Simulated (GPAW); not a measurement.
# LiF (P6_3mc): changed settings of a GW run in GPAW

Aim: change inputs of a GW run on LiF (P6_3mc) and see what moves.

Calculated with GPAW 26.7.0; LDA and many-body steps on it, plane waves.

Most raw output is cut from this account.

## Step 1: Starting point

Symmetry: P6_3mc, No. 186, hexagonal system. The conventional cell has a = 3.061 Å, b = 3.061 Å, c = 4.807 Å, α = 90.00°, β = 90.00°, γ = 120.00°. Nearest to Li lie 4 F at 1.85 to 1.86 Å. Nearest to F lie 4 Li at 1.85 to 1.86 Å. Farther neighbours and most contacts between anions are not listed.

Coordinates:

```xyz
4
Lattice="3.0609 0.0000 0.0000 -1.5305 2.6509 0.0000 0.0000 0.0000 4.8073" Properties=species:S:1:pos:R:3 pbc="T T T"
Li    0.0000    1.7672    1.8323
Li    1.5305    0.8836    4.2360
F     0.0000    1.7672    4.7777
F     1.5305    0.8836    2.3741
```

The cell and positions are those that the Materials Project relaxed with its own functionals (PBE, PBE+U or r2SCAN), kept fixed. This is not the form that LiF usually takes at ambient conditions.

## Step 2: Base

This step: GPAW 26.7.0; G0W0 on LDA, plane waves, PAW.

G0W0 replaces the xc potential by the self-energy, built once from these orbitals. Only a window of levels is corrected, while the sums run over the empty bands that the input names.

run.py reads:

```python
import json
import numpy as np
from gpaw.mpi import world
from gpaw.response.g0w0 import G0W0

gw = G0W0('full.gpw',
    filename='gw',
    kpts=[0],
    bands=(6, 10),
    ecut=60,
    nbands=41,
    integrate_gamma='WS',
    ppa=True)
gw.calculate()
res = {mode: {k: v for k, v in r.items() if k != 'sigma_eskwn'}
       for mode, r in gw.all_results.items()}

if world.rank == 0:
    with open('result.json', 'w') as f:
        json.dump(res, f, default=lambda x: x.tolist())
```

Launch:

```console
mpirun -n 4 gpaw python run.py
```

Wall time 8.3 s (4 MPI ranks of Arm Neoverse V1, shared host); peak memory 0.99 GiB.

This step gave:

```
G0W0 gap on the points computed              : 12.12 eV
least direct G0W0 gap on the computed points : 12.12 eV
Z at the valence top                         : 0.8303
Z at the conduction bottom                   : 0.8990
starting gap on the mesh                     : 7.558 eV
k of the valence top                         : 0, 0, 0
k of the conduction bottom                   : 0, 0, 0
```

The gap on the mesh goes from 7.56 eV to 12.12 eV, a correction of +4.56 eV.

## Step 3: Treatment of q = 0

run.py: that of step 2 with these lines changed.

```diff
@@ -9,5 +9,5 @@
     bands=(6, 10),
-    ecut=60,
-    nbands=41,
-    integrate_gamma='WS',
+    ecut=80,
+    nbands=63,
+    integrate_gamma='reciprocal',
     ppa=True)
```

Launch:

```console
mpirun -n 4 gpaw python run.py
```

Elapsed: 10 s, on 4 MPI ranks; peak memory 0.99 GiB.

Numbers from this step:

| Item | Value |
| --- | --- |
| G0W0 gap on the points computed | 12.00 eV |
| least direct G0W0 gap on the computed points | 12.00 eV |
| Z at the valence top | 0.8261 |
| Z at the conduction bottom | 0.8988 |
| starting gap on the mesh | 7.558 eV |
| k of the valence top | 0, 0, 0 |
| k of the conduction bottom | 0, 0, 0 |

Against G0W0 in GPAW (3×3×4 mesh, 41 bands, screening to 60 eV, Godby-Needs plasmon pole), the gap moves by −0.124 eV.

## Step 4: Correction for sheets without truncation

run.py: that of step 3 with these lines changed.

```diff
@@ -11,4 +11,5 @@
     nbands=63,
-    integrate_gamma='reciprocal',
-    ppa=True)
+    integrate_gamma='sphere',
+    ppa=True,
+    q0_correction=True)
 gw.calculate()
```

Launch:

```console
mpirun -n 4 gpaw python run.py
```

It took 12 s on 4 MPI ranks; peak memory 0.54 GiB.

The run stopped with an error after 12 s.

The fault put into this input: correction for sheets without truncation.

## Step 5: The runs together

Times are wall times on 4 MPI ranks of Arm Neoverse V1, shared host, good to a factor of about two.

```tsv
run	mesh	bands	screening cutoff (eV)	DFT gap (eV)	gap on the mesh (eV)	direct (eV)	time
base	3×3×4	41	60	7.558	12.122	12.122	8.3 s
treatment of q = 0	3×3×4	63	80	7.558	11.998	11.998	10 s
```

## Step 6: Results

| Item | Value |
| --- | --- |
| base | 12.122 eV |
| treatment of q = 0 | 11.998 eV |
| known limits | not at the basis limit; coarse k mesh |

In words: Treatment of q = 0: −0.124 eV against base (keys changed: ecut_chi, nbands and integrate_gamma; the shift is their joint effect). Bands and cutoff are finite, so the gap is not at the basis limit. The miss can reach some tenths of an eV and take either sign; the mesh is an error of its own. These stock PAW sets were not made for GW. In the G0W0 runs levels were corrected at 1 k point alone, so a gap called «on the mesh» is the least over those, and an edge elsewhere would be missed. The 3×3×4 mesh is coarse for this cell, which bears on the long-range parts of exchange and screening.

[Paths, hosts, dates, memory and timing lines, banners, echoed tables and standing remarks are left out of the program output.]

[Logs are printed without paths, hosts, clocks, repeated set-up lines and the standing remarks that a program may print on its own settings, such as how far it seeks lower states.]

[Runs of the session that timed out or met a known fault of the program may be left out.]

[Hosts, paths, dates, database ids (printed as entryN), source tags and the programs' standing remarks are cut or masked in the printed files.]
